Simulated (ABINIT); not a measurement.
# Beyond one shot: SnS2 (P6_3mc), part 2 of 3

How far does self-consistency move the gap of SnS2 (P6_3mc)?

ABINIT 10.8.3; PBEsol and many-body steps on it, plane waves. Known limits of the many-body steps: not at the basis limit; no spin-orbit coupling; coarse k mesh.

So far. Step 5 (evGW0, cycle 1): Against G0W0 in ABINIT (3×3×1 mesh, 167 bands, screening to 130.6 eV, Godby-Needs plasmon pole), the gap moves by +0.312 eV. This first cycle still uses the starting levels; it takes the full correction, at all points of the mesh, and its linearised value is 3.004 eV. Step 6 (evGW0, cycle 2): Against the cycle before, the gap moves by −0.191 eV.

## (7) evGW0, cycle 3

Level of this step: evGW0 on PBEsol, plane waves, norm-conserving pseudopotentials (ABINIT).

run.abi reads:

```
acell 3*1.0 Angstrom
rprim 
  3.675846880480 -0.000000000020 0.000000000000
  -1.837923440222 3.183376778928 0.000000000000
  0.000000000000 0.000000000000 12.338948620000
ntypat 2
znucl 50 16
natom 6
typat 1 1 2 2 2 2
xred 
  0.333333333333 0.666666666667 0.625000000000
  0.666666666667 0.333333333333 0.125000000000
  0.666666666667 0.333333333333 0.743404120000
  0.333333333333 0.666666666667 0.243404120000
  0.000000000000 0.000000000000 0.006587810000
  0.000000000000 0.000000000000 0.506587810000
pp_dirpath "pseudos"
pseudos "Sn.upf, S.upf"
ecut 38
ngkpt 3 3 1
nshiftk 1
shiftk 0 0 0
kptopt 1
chksymbreak 0
istwfk *1
occopt 1
irdwfk 1
optdriver 4
nband 167
gwcalctyp 10
ecutsigx 38
symsigma 1
nkptgw 3
kptgw 
  0.0000000000 0.0000000000 0.0000000000
  0.3333333333 0.0000000000 0.0000000000
  0.3333333333 0.3333333333 0.0000000000
bdgw 
  23 40
  23 40
  23 40
ecuteps 4.8
irdscr 1
ppmodel 1
irdqps 1
indata_prefix "in"
outdata_prefix "out"
tmpdata_prefix "tmp"
```

Started as:

```console
OMP_NUM_THREADS=1 mpirun -n 8 abinit run.abi > log
```

The log of the run:

```text
.Version 10.8.3 of ABINIT. v10.8.2 released Aug 2026.

 Symmetries : space group P6_3 m c (#186); Bravais hP (primitive hexag.)
[... echo of the input left out ...]
== DATASET  1 ==================================================================
-   mpi_nproc: 8, omp_nthreads: 1 (-1 if OMP is not activated)

--- !DatasetInfo
iteration_state: {dtset: 1, }
dimensions: {natom: 6, nkpt: 3, mband: 167, nsppol: 1, nspinor: 1, nspden: 1, mpw: 11033, }
cutoff_energies: {ecut:  38.0, pawecutdg:  -1.0, }
[...]
Convergence of QP corrections
 >>>>> For spin  1 <<<<<
.  kptgw no:  1; Maximum DeltaE = (   0.000   0.000) for band index:  1
.  kptgw no:  2; Maximum DeltaE = (   0.000   0.000) for band index:  2
.  kptgw no:  3; Maximum DeltaE = (   0.015   0.000) for band index: 18

== END DATASET(S) ==============================================================
================================================================================

 -outvars: echo values of variables after computation  --------
           etotal      0.0000000000E+00
            nband         167
             nkpt           3
          spgroup         186
 [... the other variables as echoed above ...]

 Calculation completed.
```

It took 2.1 min on 8 MPI ranks of Arm Neoverse N1, shared host; peak memory 4.4 GiB.

Numbers from this step:

* quasiparticle gap on the points computed: 3.15 eV
* gap of the density functional on the mesh: 1.901 eV
* k of the valence top: 0, 0, 0
* k of the conduction bottom: 0.3333, 0, 0
* least direct quasiparticle gap on the computed points: 3.173 eV

Against the cycle before, the gap moves by +0.025 eV.

## (8) evGW0, cycle 4

run.abi is that of step 7.

The log of the run:

```text
.Version 10.8.3 of ABINIT. v10.8.2 released Aug 2026.

 Symmetries : space group P6_3 m c (#186); Bravais hP (primitive hexag.)
[... echo of the input left out ...]
== DATASET  1 ==================================================================
-   mpi_nproc: 8, omp_nthreads: 1 (-1 if OMP is not activated)

--- !DatasetInfo
iteration_state: {dtset: 1, }
dimensions: {natom: 6, nkpt: 3, mband: 167, nsppol: 1, nspinor: 1, nspden: 1, mpw: 11033, }
cutoff_energies: {ecut:  38.0, pawecutdg:  -1.0, }
[...]
Convergence of QP corrections
 >>>>> For spin  1 <<<<<
.  kptgw no:  1; Maximum DeltaE = (   0.000   0.000) for band index:  1
.  kptgw no:  2; Maximum DeltaE = (   0.000   0.000) for band index:  1
.  kptgw no:  3; Maximum DeltaE = (  -0.001   0.000) for band index:  1

== END DATASET(S) ==============================================================
================================================================================

 -outvars: echo values of variables after computation  --------
           etotal      0.0000000000E+00
            nband         167
             nkpt           3
          spgroup         186
 [... the other variables as echoed above ...]

 Calculation completed.
```

Elapsed: 2.1 min, on 8 MPI ranks; peak memory 4.4 GiB.

This step gave:

```
quasiparticle gap on the points computed              : 3.147 eV
gap of the density functional on the mesh             : 1.901 eV
k of the valence top                                  : 0, 0, 0
k of the conduction bottom                            : 0.3333, 0, 0
least direct quasiparticle gap on the computed points : 3.170 eV
```

Against the cycle before, the gap moves by −0.003 eV.

## (9) Screening, 3×3×1 mesh, 167 bands, screening to 130.6 eV

This step: RPA screening on PBEsol, plane waves, norm-conserving pseudopotentials.

Edit run.abi of step 8 so:

```diff
@@ -27,20 +27,13 @@
 irdwfk 1
-optdriver 4
+optdriver 3
 nband 167
+ecuteps 4.8
+inclvkb 2
+awtr 1
+symchi 1
 gwcalctyp 10
-ecutsigx 38
-symsigma 1
-nkptgw 3
-kptgw 
-  0.0000000000 0.0000000000 0.0000000000
-  0.3333333333 0.0000000000 0.0000000000
-  0.3333333333 0.3333333333 0.0000000000
-bdgw 
-  23 40
-  23 40
-  23 40
-ecuteps 4.8
-irdscr 1
-ppmodel 1
-irdqps 1
+mbpt_sciss 1.233 eV
+nqptdm 1
+qptdm 
+  0 0 0
 indata_prefix "in"
```

The log of the run:

```text
.Version 10.8.3 of ABINIT. v10.8.2 released Aug 2026.

 Symmetries : space group P6_3 m c (#186); Bravais hP (primitive hexag.)
[... echo of the input left out ...]
== DATASET  1 ==================================================================
-   mpi_nproc: 8, omp_nthreads: 1 (-1 if OMP is not activated)

--- !DatasetInfo
iteration_state: {dtset: 1, }
dimensions: {natom: 6, nkpt: 3, mband: 167, nsppol: 1, nspinor: 1, nspden: 1, mpw: 11033, }
cutoff_energies: {ecut:  38.0, pawecutdg:  -1.0, }
electrons: {nelect:   6.80000000E+01, charge:   0.00000000E+00, occopt:   1.00000000E+00, tsmear:   1.00000000E-02, }

 SCREENING: Calculation of the susceptibility and dielectric matrices

 Based on a program developped by R.W. Godby, V. Olevano, G. Onida, and L. Reining.
 Incorporated in ABINIT by V. Olevano, G.-M. Rignanese, and M. Torrent.
.Using double precision arithmetic ; gwpc =  8

[... cell and pseudopotentials left out ...]
--------------------------------------------------------------------------------

 ==== K-mesh for the wavefunctions ====
 Number of points in the irreducible wedge :     3
[... list of points left out ...]
 Together with 12 symmetry operations and time-reversal symmetry
 yields     9 points in the full Brillouin Zone.

 ==== Q-mesh for the screening function ====
 Number of points in the irreducible wedge :     3
[... list of points left out ...]
 Together with 12 symmetry operations and time-reversal symmetry
 yields     9 points in the full Brillouin Zone.

 setmesh: FFT mesh size selected  =    24x   24x   90
          total number of points  =        51840

 vcoul_init : cutoff-mode = AUXILIARY_FUNCTION
 q-points for optical limit:   1
     1)      0.000010    0.000020    0.000030

 Dielectric matrix will be calculated only for some
 selected q points provided by the user through the input variables
 nqptdm and qptdm

- screening: taking advantage of time-reversal symmetry
- Maximum band index for partially occupied states nbvw = 34
- Remaining bands to be divided among processors   nbcw = 133
- Number of bands treated by each node ~16

 rdqps: reading QP wavefunctions of the previous step
        looking for file in_QPS
 file not found, 1st iteration initialized with KS eigenelements

 screening : performing a first self-consistency
 update of the energies in W by a scissor operator
 applying a scissor operator of [eV] :   1.233

 Number of electrons calculated from density =   68.0000; Expected =   68.0000
 average of density, n =  0.069789
 r_s =    1.5067
 omega_plasma =   25.4830 [eV]

 calculating chi0 at frequencies [eV] :
  1    0.000000E+00    0.000000E+00
  2    0.000000E+00    2.548296E+01

--------------------------------------------------------------------------------
  q-point number  1        q = ( 0.000000, 0.000000, 0.000000) [r.l.u.]
--------------------------------------------------------------------------------
[... chi0 elements left out ...]
 For q-point:  0.000010 0.000020 0.000030
  dielectric constant =   9.7073
  dielectric constant without local fields =  10.8281

  Average fulfillment of the sum rule on Im[epsilon] for q-point    1 :     61.40  [%]
[... wings left out ...]
== END DATASET(S) ==============================================================
================================================================================

 -outvars: echo values of variables after computation  --------
           etotal      0.0000000000E+00
            nband         167
             nkpt           3
          spgroup         186
 [... the other variables as echoed above ...]

 Calculation completed.
```

Elapsed: 40 s, on 8 MPI ranks; peak memory 2.4 GiB; 5.3 min of CPU time.

Numbers from this step:

```yaml
eps_infinity_with_local_fields_on_this_mesh_along_the_program_s_q_direction: 9.707
the_same_without_local_fields: 10.83
plasma_frequency: 25.48 eV
plane_waves_in_the_screening_matrix: 497
```

This screening uses the functional's bands under a rigid shift, the mean opening of the cycle before.

## (10) Screening, 3×3×1 mesh, 167 bands, screening to 130.6 eV

This step: RPA screening on PBEsol from quasiparticle energies, plane waves, norm-conserving pseudopotentials.

Edit run.abi of step 9 so:

```diff
@@ -33,7 +33,8 @@
 symchi 1
+irdqps 1
 gwcalctyp 10
-mbpt_sciss 1.233 eV
-nqptdm 1
+nqptdm 2
 qptdm 
-  0 0 0
+  0.3333333333 0.0000000000 0.0000000000
+  0.3333333333 0.3333333333 0.0000000000
 indata_prefix "in"
```

mrgscr.stdin reads:

```
2
merged
q0_SCR
out_SCR
1
```

Started as:

```console
OMP_NUM_THREADS=1 mpirun -n 8 abinit run.abi > log; mrgscr < mrgscr.stdin
```

The log of the run:

```text
.Version 10.8.3 of ABINIT. v10.8.2 released Aug 2026.

 Symmetries : space group P6_3 m c (#186); Bravais hP (primitive hexag.)
[... echo of the input left out ...]
== DATASET  1 ==================================================================
-   mpi_nproc: 8, omp_nthreads: 1 (-1 if OMP is not activated)

--- !DatasetInfo
iteration_state: {dtset: 1, }
dimensions: {natom: 6, nkpt: 3, mband: 167, nsppol: 1, nspinor: 1, nspden: 1, mpw: 11033, }
cutoff_energies: {ecut:  38.0, pawecutdg:  -1.0, }
[...]
q-point number  2        q = ( 0.333333, 0.333333, 0.000000) [r.l.u.]
--------------------------------------------------------------------------------
[... chi0 elements left out ...]
  Average fulfillment of the sum rule on Im[epsilon] for q-point    3 :     53.94  [%]

== END DATASET(S) ==============================================================
================================================================================

 -outvars: echo values of variables after computation  --------
           etotal      0.0000000000E+00
            nband         167
             nkpt           3
          spgroup         186
 [... the other variables as echoed above ...]

 Calculation completed.
```

Elapsed: 26 s, on 8 MPI ranks; peak memory 1.8 GiB; 3.5 min of CPU time.

Numbers from this step:

| Quantity | Value |
| --- | --- |
| plasma frequency | 25.48 eV |
| plane waves in the screening matrix | 497 |

This screening reads the quasiparticle levels of the cycle before.

## (11) evGW, cycle 1

This step: evGW on PBEsol, plane waves, norm-conserving pseudopotentials.

Edit run.abi of step 10 so:

```diff
@@ -27,14 +27,20 @@
 irdwfk 1
-optdriver 3
+optdriver 4
 nband 167
-ecuteps 4.8
-inclvkb 2
-awtr 1
-symchi 1
-irdqps 1
 gwcalctyp 10
-nqptdm 2
-qptdm 
+ecutsigx 38
+symsigma 1
+nkptgw 3
+kptgw 
+  0.0000000000 0.0000000000 0.0000000000
   0.3333333333 0.0000000000 0.0000000000
   0.3333333333 0.3333333333 0.0000000000
+bdgw 
+  23 40
+  23 40
+  23 40
+ecuteps 4.8
+irdscr 1
+ppmodel 1
+irdqps 1
 indata_prefix "in"
```

Started as:

```console
OMP_NUM_THREADS=1 mpirun -n 8 abinit run.abi > log
```

The log of the run:

```text
.Version 10.8.3 of ABINIT. v10.8.2 released Aug 2026.

 Symmetries : space group P6_3 m c (#186); Bravais hP (primitive hexag.)
[... echo of the input left out ...]
== DATASET  1 ==================================================================
-   mpi_nproc: 8, omp_nthreads: 1 (-1 if OMP is not activated)

--- !DatasetInfo
iteration_state: {dtset: 1, }
dimensions: {natom: 6, nkpt: 3, mband: 167, nsppol: 1, nspinor: 1, nspden: 1, mpw: 11033, }
cutoff_energies: {ecut:  38.0, pawecutdg:  -1.0, }
[...]
Convergence of QP corrections
 >>>>> For spin  1 <<<<<
.  kptgw no:  1; Maximum DeltaE = ( -11.447   0.000) for band index:  2
.  kptgw no:  2; Maximum DeltaE = ( -13.122   0.000) for band index:  3
.  kptgw no:  3; Maximum DeltaE = (   0.101   0.003) for band index:  3

== END DATASET(S) ==============================================================
================================================================================

 -outvars: echo values of variables after computation  --------
           etotal      0.0000000000E+00
            nband         167
             nkpt           3
          spgroup         186
 [... the other variables as echoed above ...]

 Calculation completed.
```

Run time: 2.2 min. Hardware: 8 MPI ranks; peak memory 4.4 GiB.

Numbers from this step:

```
quasiparticle gap on the points computed              : 3.325 eV
gap of the density functional on the mesh             : 1.901 eV
k of the valence top                                  : 0, 0, 0
k of the conduction bottom                            : 0.3333, 0, 0
least direct quasiparticle gap on the computed points : 3.339 eV
```

Against G0W0 in ABINIT (3×3×1 mesh, 167 bands, screening to 130.6 eV, Godby-Needs plasmon pole), the gap moves by +0.321 eV.

## (12) Screening, 3×3×1 mesh, 167 bands, screening to 130.6 eV

This step: RPA screening on PBEsol, plane waves, norm-conserving pseudopotentials.

Edit run.abi of step 11 so:

```diff
@@ -27,20 +27,13 @@
 irdwfk 1
-optdriver 4
+optdriver 3
 nband 167
+ecuteps 4.8
+inclvkb 2
+awtr 1
+symchi 1
 gwcalctyp 10
-ecutsigx 38
-symsigma 1
-nkptgw 3
-kptgw 
-  0.0000000000 0.0000000000 0.0000000000
-  0.3333333333 0.0000000000 0.0000000000
-  0.3333333333 0.3333333333 0.0000000000
-bdgw 
-  23 40
-  23 40
-  23 40
-ecuteps 4.8
-irdscr 1
-ppmodel 1
-irdqps 1
+mbpt_sciss 1.409 eV
+nqptdm 1
+qptdm 
+  0 0 0
 indata_prefix "in"
```

The log of the run:

```text
.Version 10.8.3 of ABINIT. v10.8.2 released Aug 2026.

 Symmetries : space group P6_3 m c (#186); Bravais hP (primitive hexag.)
[... echo of the input left out ...]
== DATASET  1 ==================================================================
-   mpi_nproc: 8, omp_nthreads: 1 (-1 if OMP is not activated)

--- !DatasetInfo
iteration_state: {dtset: 1, }
dimensions: {natom: 6, nkpt: 3, mband: 167, nsppol: 1, nspinor: 1, nspden: 1, mpw: 11033, }
cutoff_energies: {ecut:  38.0, pawecutdg:  -1.0, }
[...]
[... chi0 elements left out ...]
 For q-point:  0.000010 0.000020 0.000030
  dielectric constant =   9.4416
  dielectric constant without local fields =  10.5133

  Average fulfillment of the sum rule on Im[epsilon] for q-point    1 :     62.04  [%]
[... wings left out ...]
== END DATASET(S) ==============================================================
================================================================================

 -outvars: echo values of variables after computation  --------
           etotal      0.0000000000E+00
            nband         167
             nkpt           3
          spgroup         186
 [... the other variables as echoed above ...]

 Calculation completed.
```

The job ended after 43 s (8 MPI ranks; peak memory 2.4 GiB; 5.7 min of CPU time).

This step gave:

| Quantity | Value |
| --- | --- |
| ε∞ with local fields, on this mesh, along the program's q direction | 9.442 |
| the same without local fields | 10.51 |
| plasma frequency | 25.48 eV |
| plane waves in the screening matrix | 497 |

This screening uses the functional's bands under a rigid shift, the mean opening of the cycle before.

[end of part 2 of 3]

[Paths, hosts, dates, memory and timing lines, banners, echoed tables and standing remarks are left out of the program output.]

[Logs are printed without paths, hosts, clocks, repeated set-up lines and the standing remarks that a program may print on its own settings, such as how far it seeks lower states.]

[Runs of the session that timed out or met a known fault of the program may be left out.]

[Hosts, paths, dates, database ids (printed as entryN), source tags and the programs' standing remarks are cut or masked in the printed files.]

[G0W0 gaps are taken among the corrected bands and points alone; a level outside them can change the order at an edge.]

[Where the unnamed code stands beside ABINIT at settings called matched, ABINIT's density can come from a denser mesh and the files from another edition; pairs whose starting gaps differed by over 0.03 eV were left out, so agreement reads better than it is.]
